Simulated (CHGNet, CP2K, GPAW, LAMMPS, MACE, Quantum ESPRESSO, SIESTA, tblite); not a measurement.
## Running glassy 45P2O5-55ZnO (mol %) (85 atoms) with CP2K

Wanted: CP2K inputs and outputs for glassy 45P2O5-55ZnO (mol %) (85 atoms), checked against a plane-wave reference.

Method: the method is named at each step, in CP2K 2026.2.

### Step 1. The starting structure

The cell holds 85 atoms: 18 P, 11 Zn and 56 O. Cell: a = 10.498 Å, b = 10.498 Å, c = 10.498 Å, α = 90.0°, β = 90.0°, γ = 90.0°. 85 atoms (18 P, 11 Zn, 56 O) placed at random at 3.06 g/cm³, melted at 4000 K for 10 ps at fixed volume with the Morse and Coulomb pair potential with partial charges (Pedone, Malavasi, Menziani, Cormack and Segre, J. Phys. Chem. B 110, 11780 (2006)). Quenched from 4000 K to 300 K at 500 K/ps and fixed volume, held 10 ps at zero pressure, then minimised at fixed cell.

The yardstick, on the same geometry:

| Quantity | Value |
| --- | --- |
| method | Kohn-Sham DFT, PBE, SSSP efficiency 1.3.0 pseudopotentials, plane waves (Quantum ESPRESSO 7.5); sssp-pbe-1.3.0-efficiency, cutoffs 60/480 Ry, Γ point |
| r.m.s. force component | 1.139 eV/Å |
| longest force | 4.854 eV/Å |
| pressure | 2.275 GPa |
| gap (highest filled to lowest empty level) | 1.682 eV |
| time | 4.1 min on 4 MPI ranks of Arm Neoverse V1, shared host |
| CPU time | 16 min |

### Step 2. PBE, DZVP-MOLOPT-SR, 800/50 Ry, diagonalisation

Method: Kohn-Sham DFT, PBE, GTH-PBE pseudopotentials, Gaussian and plane waves, DZVP-MOLOPT-SR-GTH, diagonalisation.

File input.inp:

```
&GLOBAL
  PROJECT cell
  RUN_TYPE ENERGY_FORCE
  PRINT_LEVEL LOW
&END GLOBAL
&FORCE_EVAL
  METHOD QS
  STRESS_TENSOR ANALYTICAL
  &DFT
    BASIS_SET_FILE_NAME BASIS_MOLOPT
    POTENTIAL_FILE_NAME GTH_POTENTIALS
    &MGRID
      CUTOFF 800
      REL_CUTOFF 50
      NGRIDS 5
    &END MGRID
    &QS
      EPS_DEFAULT 1.0E-12
    &END QS
    &SCF
      SCF_GUESS ATOMIC
      EPS_SCF 5.0E-06
      MAX_SCF 200
      ADDED_MOS 14
      &DIAGONALIZATION
        ALGORITHM STANDARD
      &END DIAGONALIZATION
      &SMEAR ON
        METHOD FERMI_DIRAC
        ELECTRONIC_TEMPERATURE [K] 580
      &END SMEAR
      &MIXING
        METHOD BROYDEN_MIXING
        ALPHA 0.3
        NBROYDEN 12
      &END MIXING
      &PRINT
        &RESTART OFF
        &END RESTART
      &END PRINT
    &END SCF
    &XC
      &XC_FUNCTIONAL PBE
      &END XC_FUNCTIONAL
    &END XC
    &PRINT
      &MULLIKEN ON
      &END MULLIKEN
      &HIRSHFELD ON
        SHAPE_FUNCTION DENSITY
      &END HIRSHFELD
      &MO ON
        EIGENVALUES T
        OCCUPATION_NUMBERS T
        MO_INDEX_RANGE 268 291
        &EACH
          QS_SCF 0
        &END EACH
        ADD_LAST NUMERIC
      &END MO
    &END PRINT
  &END DFT
  &SUBSYS
    &CELL
      A 10.49771 0.00000 0.00000
      B 0.00000 10.49771 0.00000
      C 0.00000 0.00000 10.49771
    &END CELL
    &COORD
      SCALED
      P 0.28642 0.46483 0.98490
      P 0.95120 0.19614 0.70237
      P 0.68404 0.67757 0.18483
      P 0.52112 0.63028 0.93716
      P 0.83338 0.83531 0.82891
      P 0.09152 0.16255 0.25369
      P 0.51214 0.83354 0.72202
      P 0.64079 0.39321 0.22864
      P 0.42833 0.16434 0.52396
      P 0.44830 0.98063 0.13598
      P 0.12011 0.77164 0.87329
      P 0.36886 0.44712 0.47094
      P 0.16716 0.44558 0.25486
      P 0.88971 0.95418 0.56139
      P 0.40769 0.19762 0.95751
      P 0.85926 0.33070 0.03727
      P 0.89070 0.53240 0.51301
      P 0.21819 0.91315 0.31113
      Zn 0.01605 0.70226 0.16508
      Zn 0.13786 0.73758 0.55698
      Zn 0.62483 0.65675 0.47193
      Zn 0.75616 0.51330 0.79999
      Zn 0.13311 0.47638 0.69526
      Zn 0.13482 0.07779 0.94158
      Zn 0.64030 0.13600 0.76597
      Zn 0.83540 0.24484 0.40551
      Zn 0.26117 0.01966 0.72994
      Zn 0.74196 0.04078 0.06344
      Zn 0.62261 0.95003 0.36742
      O 0.84374 0.18813 0.02379
      O 0.66415 0.53994 0.23865
      O 0.97727 0.36264 0.11203
      O 0.81999 0.70132 0.14769
      O 0.34558 0.93646 0.23317
      O 0.52398 0.18183 0.62959
      O 0.14403 0.29948 0.28131
      O 0.58491 0.00638 0.17814
      O 0.40140 0.30164 0.46931
      O 0.56827 0.77229 0.60389
      O 0.81349 0.63406 0.44294
      O 0.50677 0.37437 0.18712
      O 0.02148 0.31502 0.66649
      O 0.12181 0.13050 0.11669
      O 0.58871 0.51658 0.88215
      O 0.73943 0.36371 0.12189
      O 0.62703 0.76829 0.28100
      O 0.44930 0.88381 0.03234
      O 0.35765 0.33432 0.97388
      O 0.80406 0.50189 0.62530
      O 0.23051 0.45882 0.12100
      O 0.30101 0.12067 0.57622
      O 0.54389 0.18832 0.91766
      O 0.85413 0.41225 0.92013
      O 0.76375 0.71101 0.82037
      O 0.27628 0.46856 0.35592
      O 0.93863 0.09356 0.58873
[... 25 atom lines left out ...]
      O 0.67704 0.31071 0.33926
      O 0.38854 0.57268 0.97599
      O 0.97469 0.79859 0.85414
      O 0.95663 0.15232 0.29983
    &END COORD
    &KIND P
      BASIS_SET DZVP-MOLOPT-SR-GTH-q5
      POTENTIAL GTH-PBE-q5
    &END KIND
    &KIND Zn
      BASIS_SET DZVP-MOLOPT-SR-GTH-q12
      POTENTIAL GTH-PBE-q12
    &END KIND
    &KIND O
      BASIS_SET DZVP-MOLOPT-SR-GTH-q6
      POTENTIAL GTH-PBE-q6
    &END KIND
  &END SUBSYS
  &PRINT
    &FORCES ON
    &END FORCES
    &STRESS_TENSOR ON
    &END STRESS_TENSOR
  &END PRINT
&END FORCE_EVAL
```

Run with:

```
$ OMP_NUM_THREADS=1 mpirun -np 4 cp2k.psmp -i input.inp > output.txt
```

Numbers of over 12 decimals in the logs are rounded to 6 here.

Log:

```text
CP2K| version string:                                       CP2K version 2026.2
 CP2K| Input file name                                                 input.inp
 GLOBAL| Basis set file name                                        BASIS_MOLOPT
 GLOBAL| Potential file name                                      GTH_POTENTIALS
 GLOBAL| Run type                                                   ENERGY_FORCE
 GLOBAL| Total number of message passing processes                             4
 GLOBAL| Number of threads for this process                                    1
 TOTAL NUMBERS AND MAXIMUM NUMBERS
  Total number of            - Atomic kinds:                                   3
                             - Atoms:                                         85
                             - Shell sets:                                    85
                             - Shells:                                       447
                             - Primitive Cartesian functions:                418
                             - Cartesian basis functions:                   1366
                             - Spherical basis functions:                   1237
  Maximum angular momentum of- Orbital basis functions:                        3
                             - Local part of the GTH pseudopotential:          2
                             - Non-local part of the GTH pseudopotential:      4
 SCF PARAMETERS         Density guess:                                    ATOMIC
                        max_scf:                                             200
                        eps_scf:                                        5.00E-06
                        added MOs                                        14    0
                        Mixing method:                            BROYDEN_MIXING
                                                charge density mixing in g-space
                        Smear method:                                FERMI_DIRAC
                        Electronic temperature [K]:                        580.0
                        Electronic temperature [a.u.]:                  1.84E-03
                        Accuracy threshold:                             1.00E-10
 Extrapolation method: initial_guess
 Number of electrons:                                                        558
 Number of occupied orbitals:                                                279
 Number of molecular orbitals:                                               293
 Number of orbital functions:                                               1237
 Number of independent orbital functions:                                   1237
 SCF WAVEFUNCTION OPTIMIZATION
  Step     Update method    Convergence         Total energy    Change
     1 NoMix/Diag. 0.30E+00     1.87648296     -1688.9230434285 -1.69E+03
     2 Broy./Diag. 0.30E+00     0.26775242     -1605.5409841515  8.34E+01
     3 Broy./Diag. 0.30E+00     0.11633318     -1669.9161832456 -6.44E+01
     4 Broy./Diag. 0.30E+00     0.04012531     -1685.3453270441 -1.54E+01
[...]
14 Broy./Diag. 0.30E+00     0.00000929     -1683.6946287728 -4.72E-04
    15 Broy./Diag. 0.30E+00     0.00000402     -1683.6949159374 -2.87E-04
  *** SCF run converged in    15 steps ***
  Electronic density on regular grids:       -557.9999999998        0.0000000002
  Core density on regular grids:              557.9999999996       -0.0000000004
  Total charge density on r-space grids:       -0.0000000002
  Total charge density g-space grids:          -0.0000000002
  Overlap energy of the core charge distribution:               4.50186e-06
  Self energy of the core charge distribution:              -3496.836312
  Core Hamiltonian energy:                                   1023.374554
  Hartree energy:                                            1120.893781
  Exchange-correlation energy:                               -331.126944
  Electronic entropic energy:                                  -5.24301e-08
  Fermi energy:                                                 0.129633
  Total energy:                                             -1683.694916
  Total energy (extrapolated to T->0):                      -1683.694916
 MO| EIGENVALUES AND OCCUPATION NUMBERS
 MO|
 MO|  Index      Eigenvalue [a.u.]        Eigenvalue [eV]             Occupation
 MO|    268               0.059132               1.609056               2.000000
 MO|    269               0.059570               1.620979               2.000000
 MO|    270               0.062171               1.691748               2.000000
[...]
MO|    290               0.257047               6.994598               0.000000
 MO|    291               0.262670               7.147622               0.000000
 MO| Sum:                                                             558.000000
 MO| E(Fermi):            0.129633 a.u.          3.527481 eV
 !-----------------------------------------------------------------------------!
                     Mulliken Population Analysis
 #  Atom  Element  Kind  Atomic population                           Net charge
       1     P        1          4.188706                              0.811294
       2     P        1          4.265698                              0.734302
       3     P        1          4.189982                              0.810018
[...]
84     O        3          6.283674                             -0.283674
      85     O        3          6.372462                             -0.372462
 # Total charge                            558.000000                 -0.000000
 !-----------------------------------------------------------------------------!
 !-----------------------------------------------------------------------------!
                           Hirshfeld Charges
  #Atom  Element  Kind  Ref Charge     Population                    Net charge
      1       P      1       5.000          4.398                         0.602
      2       P      1       5.000          4.570                         0.430
      3       P      1       5.000          4.484                         0.516
[...]
84       O      3       6.000          6.208                        -0.208
     85       O      3       6.000          6.288                        -0.288
  Total Charge                                                           -0.000
 !-----------------------------------------------------------------------------!
 ENERGY| Total FORCE_EVAL ( QS ) energy [hartree]          -1683.694843
 FORCES| Atomic forces [hartree/bohr]
 FORCES|   Atom     x               y               z               |f|
 FORCES|      1 -2.21027335E-02 -1.58286215E-02 -4.56882786E-02   5.31647900E-02
 FORCES|      2 -5.15488740E-03  1.12789633E-02  4.07519479E-02   4.25970554E-02
 FORCES|      3  3.10532629E-02 -1.45437409E-02  1.23999280E-03   3.43127253E-02
[...]
FORCES|     84 -8.66991798E-03  8.90092052E-04  3.78479503E-03   9.50181114E-03
 FORCES|     85 -6.91434333E-03 -4.07593455E-03  9.22910009E-03   1.22310128E-02
 FORCES| Sum    -1.85532691E-03 -2.59953904E-03 -4.82632622E-04
 FORCES| Total atomic force                                       3.22998072E-03
 STRESS| Analytical stress tensor [bar]
 STRESS|                        x                   y                   z
 STRESS|      x        2.15325149664E+04  -1.21493710259E+04   4.43000403391E+03
 STRESS|      y       -1.21493710259E+04   1.81700026500E+04   9.64936461136E+03
 STRESS|      z        4.43000403391E+03   9.64936461136E+03   3.92736974807E+04
 STRESS| 1/3 Trace                                             2.63254050324E+04
```

Banners, paths, timers and routine set-up lines are dropped from the logs unmarked, and long logs keep their key lines alone; longer cuts are marked.

Compared with the plane-wave run:

- r.m.s. force component: 1.199 eV/Å
- r.m.s. difference of force components: 144.2 meV/Å
- longest difference of force vectors: 595.7 meV/Å
- force difference over r.m.s. force: 12.65 %
- slope of forces against the reference's: 1.046
- correlation of force components: 0.9937
- gap (highest filled to lowest empty level): 1.46 eV
- gap difference: -0.2222 eV
- pressure: 2.632 GPa
- pressure difference: 0.3575 GPa

Length of the force difference by element (eV/Å):

```
element  atoms   mean  most
      O     56   0.19  0.32
      P     18   0.40  0.60
     Zn     11  0.090  0.15
```

Levels nearest the highest filled one (eV from it): -1.19, -1.18, -1.11, -0.96, -0.93, -0.77, -0.68, -0.63, -0.59, -0.30, -0.25, 0.00, 1.46, 2.33, 2.77, 2.78, 3.02, 3.18, 3.41, 3.53, 3.65, 4.06, 4.20, 4.35.

A closer look about O72, picked at random: 9 atoms, nearest first, numbered in the order of the input, with positions taken from that point.

```
atom      x      y      z  distance (Å)  bonds  Hirshfeld charge (e)     Fx     Fy  Fz (eV/Å)
 O72   0.00   0.00   0.00          0.00      2                 -0.32  -1.43   0.69       0.41
  P2   1.47  -0.09  -0.34          1.51      4                  0.43  -0.27   0.58       2.10
Zn25  -1.80  -0.72   0.33          1.96      4                  0.54  -0.16  -0.58      -0.87
 O56   1.33  -1.17  -1.53          2.34      2                 -0.20   0.78   0.41      -2.62
 O80   2.28  -0.85   0.68          2.53      2                 -0.32   1.08  -1.31       1.00
 O42   2.20   1.16  -0.72          2.59      2                 -0.31   0.28   0.61      -0.70
 O53   0.45   2.18   1.95          2.96      2                 -0.32  -0.47   0.43      -1.49
 O30   0.34  -0.17   3.04          3.06      2                 -0.31  -0.67  -3.08      -0.66
 O68   0.36  -3.16  -0.41          3.21      2                 -0.18  -1.17   0.75       0.27
```

Forces lie 13 % from the reference's.

### Step 3. PBE, SZV-MOLOPT-SR, 800/50 Ry, OT DIIS

Method: Kohn-Sham DFT, PBE, GTH-PBE pseudopotentials, Gaussian and plane waves, SZV-MOLOPT-SR-GTH, orbital transformation.

File input.inp:

```
&GLOBAL
  PROJECT cell
  RUN_TYPE ENERGY_FORCE
  PRINT_LEVEL LOW
&END GLOBAL
&FORCE_EVAL
  METHOD QS
  STRESS_TENSOR ANALYTICAL
  &DFT
    BASIS_SET_FILE_NAME BASIS_MOLOPT
    POTENTIAL_FILE_NAME GTH_POTENTIALS
    &MGRID
      CUTOFF 800
      REL_CUTOFF 50
      NGRIDS 5
    &END MGRID
    &QS
      EPS_DEFAULT 1.0E-12
    &END QS
    &SCF
      SCF_GUESS ATOMIC
      EPS_SCF 1.0E-06
      MAX_SCF 30
      &OT
        MINIMIZER DIIS
        PRECONDITIONER FULL_ALL
        ENERGY_GAP 0.001
      &END OT
      &OUTER_SCF
        EPS_SCF 1.0E-06
        MAX_SCF 8
      &END OUTER_SCF
      &PRINT
        &RESTART OFF
        &END RESTART
      &END PRINT
    &END SCF
    &XC
      &XC_FUNCTIONAL PBE
      &END XC_FUNCTIONAL
    &END XC
    &PRINT
      &MULLIKEN ON
      &END MULLIKEN
      &HIRSHFELD ON
        SHAPE_FUNCTION DENSITY
      &END HIRSHFELD
      &MO_CUBES
        NHOMO 1
        NLUMO 4
        WRITE_CUBE F
      &END MO_CUBES
    &END PRINT
  &END DFT
  &SUBSYS
    &CELL
      A 10.49771 0.00000 0.00000
      B 0.00000 10.49771 0.00000
      C 0.00000 0.00000 10.49771
    &END CELL
    &COORD
      P 3.00675 4.87965 10.33919
      P 9.98542 2.05902 7.37328
      P 7.18085 7.11293 1.94029
      P 5.47057 6.61650 9.83803
      P 8.74858 8.76884 8.70166
      P 0.96075 1.70640 2.66316
      P 5.37630 8.75026 7.57956
      P 6.72683 4.12780 2.40020
      P 4.49648 1.72519 5.50038
      P 4.70612 10.29437 1.42748
      P 1.26088 8.10045 9.16755
      P 3.87219 4.69374 4.94379
      P 1.75480 4.67757 2.67545
      P 9.33992 10.01670 5.89331
      P 4.27981 2.07456 10.05166
      P 9.02026 3.47159 0.39125
      P 9.35031 5.58898 5.38543
      P 2.29050 9.58598 3.26615
      Zn 0.16849 7.37212 1.73296
      Zn 1.44721 7.74290 5.84701
[... 61 atom lines left out ...]
      O 7.10737 3.26174 3.56145
      O 4.07878 6.01183 10.24566
      O 10.23201 8.38337 8.96651
      O 10.04242 1.59901 3.14753
    &END COORD
    &KIND P
      BASIS_SET SZV-MOLOPT-SR-GTH-q5
      POTENTIAL GTH-PBE-q5
    &END KIND
    &KIND Zn
      BASIS_SET SZV-MOLOPT-SR-GTH-q12
      POTENTIAL GTH-PBE-q12
    &END KIND
    &KIND O
      BASIS_SET SZV-MOLOPT-SR-GTH-q6
      POTENTIAL GTH-PBE-q6
    &END KIND
  &END SUBSYS
  &PRINT
    &FORCES ON
    &END FORCES
    &STRESS_TENSOR ON
    &END STRESS_TENSOR
  &END PRINT
&END FORCE_EVAL
```

Run with:

```
$ OMP_NUM_THREADS=2 cp2k.psmp -i input.inp > output.txt
```

Log:

```text
CP2K| version string:                                       CP2K version 2026.2
 CP2K| Input file name                                                 input.inp
 GLOBAL| Basis set file name                                        BASIS_MOLOPT
 GLOBAL| Potential file name                                      GTH_POTENTIALS
 GLOBAL| Run type                                                   ENERGY_FORCE
 GLOBAL| Total number of message passing processes                             1
 GLOBAL| Number of threads for this process                                    2
[... lines left out ...]
 Number of electrons:                                                        558
[... lines left out ...]
  Step     Update method    Convergence         Total energy    Change
[... lines left out ...]
  Total energy:                                             -1675.094514
[... lines left out ...]
  Step     Update method    Convergence         Total energy    Change
[... lines left out ...]
  *** SCF run converged in     9 steps ***
[... lines left out ...]
  Total energy:                                             -1675.215925
[... lines left out ...]
  outer SCF loop converged in   2 iterations or   39 steps
[... lines left out ...]
 Fermi Energy [eV] :    4.401295
  Using OT eigensolver for additional unoccupied orbitals spin            1
  Lowest Eigenvalues of the unoccupied subspace spin            1
 OT| Eigensolver reached convergence in 81 iterations
       0.18840859      0.23157235      0.24096761      0.25790247
 HOMO - LUMO gap [eV] :    0.725563
 ENERGY| Total FORCE_EVAL ( QS ) energy [hartree]          -1675.215925
 FORCES| Atomic forces [hartree/bohr]
 FORCES|   Atom     x               y               z               |f|
 FORCES|      1 -3.65982854E-03  1.02420624E-02 -3.17507665E-03   1.13302824E-02
 FORCES|      2 -7.00543743E-03  1.84861573E-02  1.81728643E-02   2.68526937E-02
 FORCES|      3  1.42097109E-02 -2.53030666E-02 -9.28992534E-03   3.04707036E-02
[...]
FORCES|     84 -3.13452271E-03 -1.37497685E-05  6.31311227E-03   7.04846140E-03
 FORCES|     85 -1.61294524E-01 -1.28742380E-02  6.26106738E-02   1.73498605E-01
 FORCES| Sum    -1.92050471E-03 -2.93340912E-03 -5.62226153E-04
 FORCES| Total atomic force                                       3.55096123E-03
 STRESS| Analytical stress tensor [bar]
 STRESS|                        x                   y                   z
 STRESS|      x        3.83746888987E+05  -9.38457220937E+03   7.65047315183E+03
 STRESS|      y       -9.38457220937E+03   3.65937129275E+05   8.53150775329E+03
 STRESS|      z        7.65047315183E+03   8.53150775329E+03   3.69516705647E+05
 STRESS| 1/3 Trace                                             3.73066907970E+05
```

Against the reference:

```yaml
r_m_s_force_component: 3.894 eV/Å
r_m_s_difference_of_force_components: 3310 meV/Å
longest_difference_of_force_vectors: 9006 meV/Å
force_difference_over_r_m_s_force: 290.5 %
slope_of_forces_against_the_reference_s: 2.12
correlation_of_force_components: 0.6203
spacing_of_highest_filled_and_lowest_empty_level: 0.7256 eV
gap_difference: -0.9564 eV
pressure: 37.31 GPa
pressure_difference: 35.03 GPa
```

This is a coarse setting, run to see what it loses.

Against the first run (13 %), the force difference from the reference is 291 % (39 SCF steps against 15).

The difference per atom is largest on O (6.3 eV/Å on average, against 1.8 on P).

(Part 1 of 3 ends here.)

[Also dropped from logs without a mark: logging warnings of Python, and SIESTA's first energy breakdown and zero terms.]

[Logs are printed without paths, hosts, clocks, repeated set-up lines and the standing remarks that a program may print on its own settings, such as how far it seeks lower states.]

[Hosts, paths, dates, database ids (printed as entryN), source tags and the programs' standing remarks are cut or masked in the printed files.]
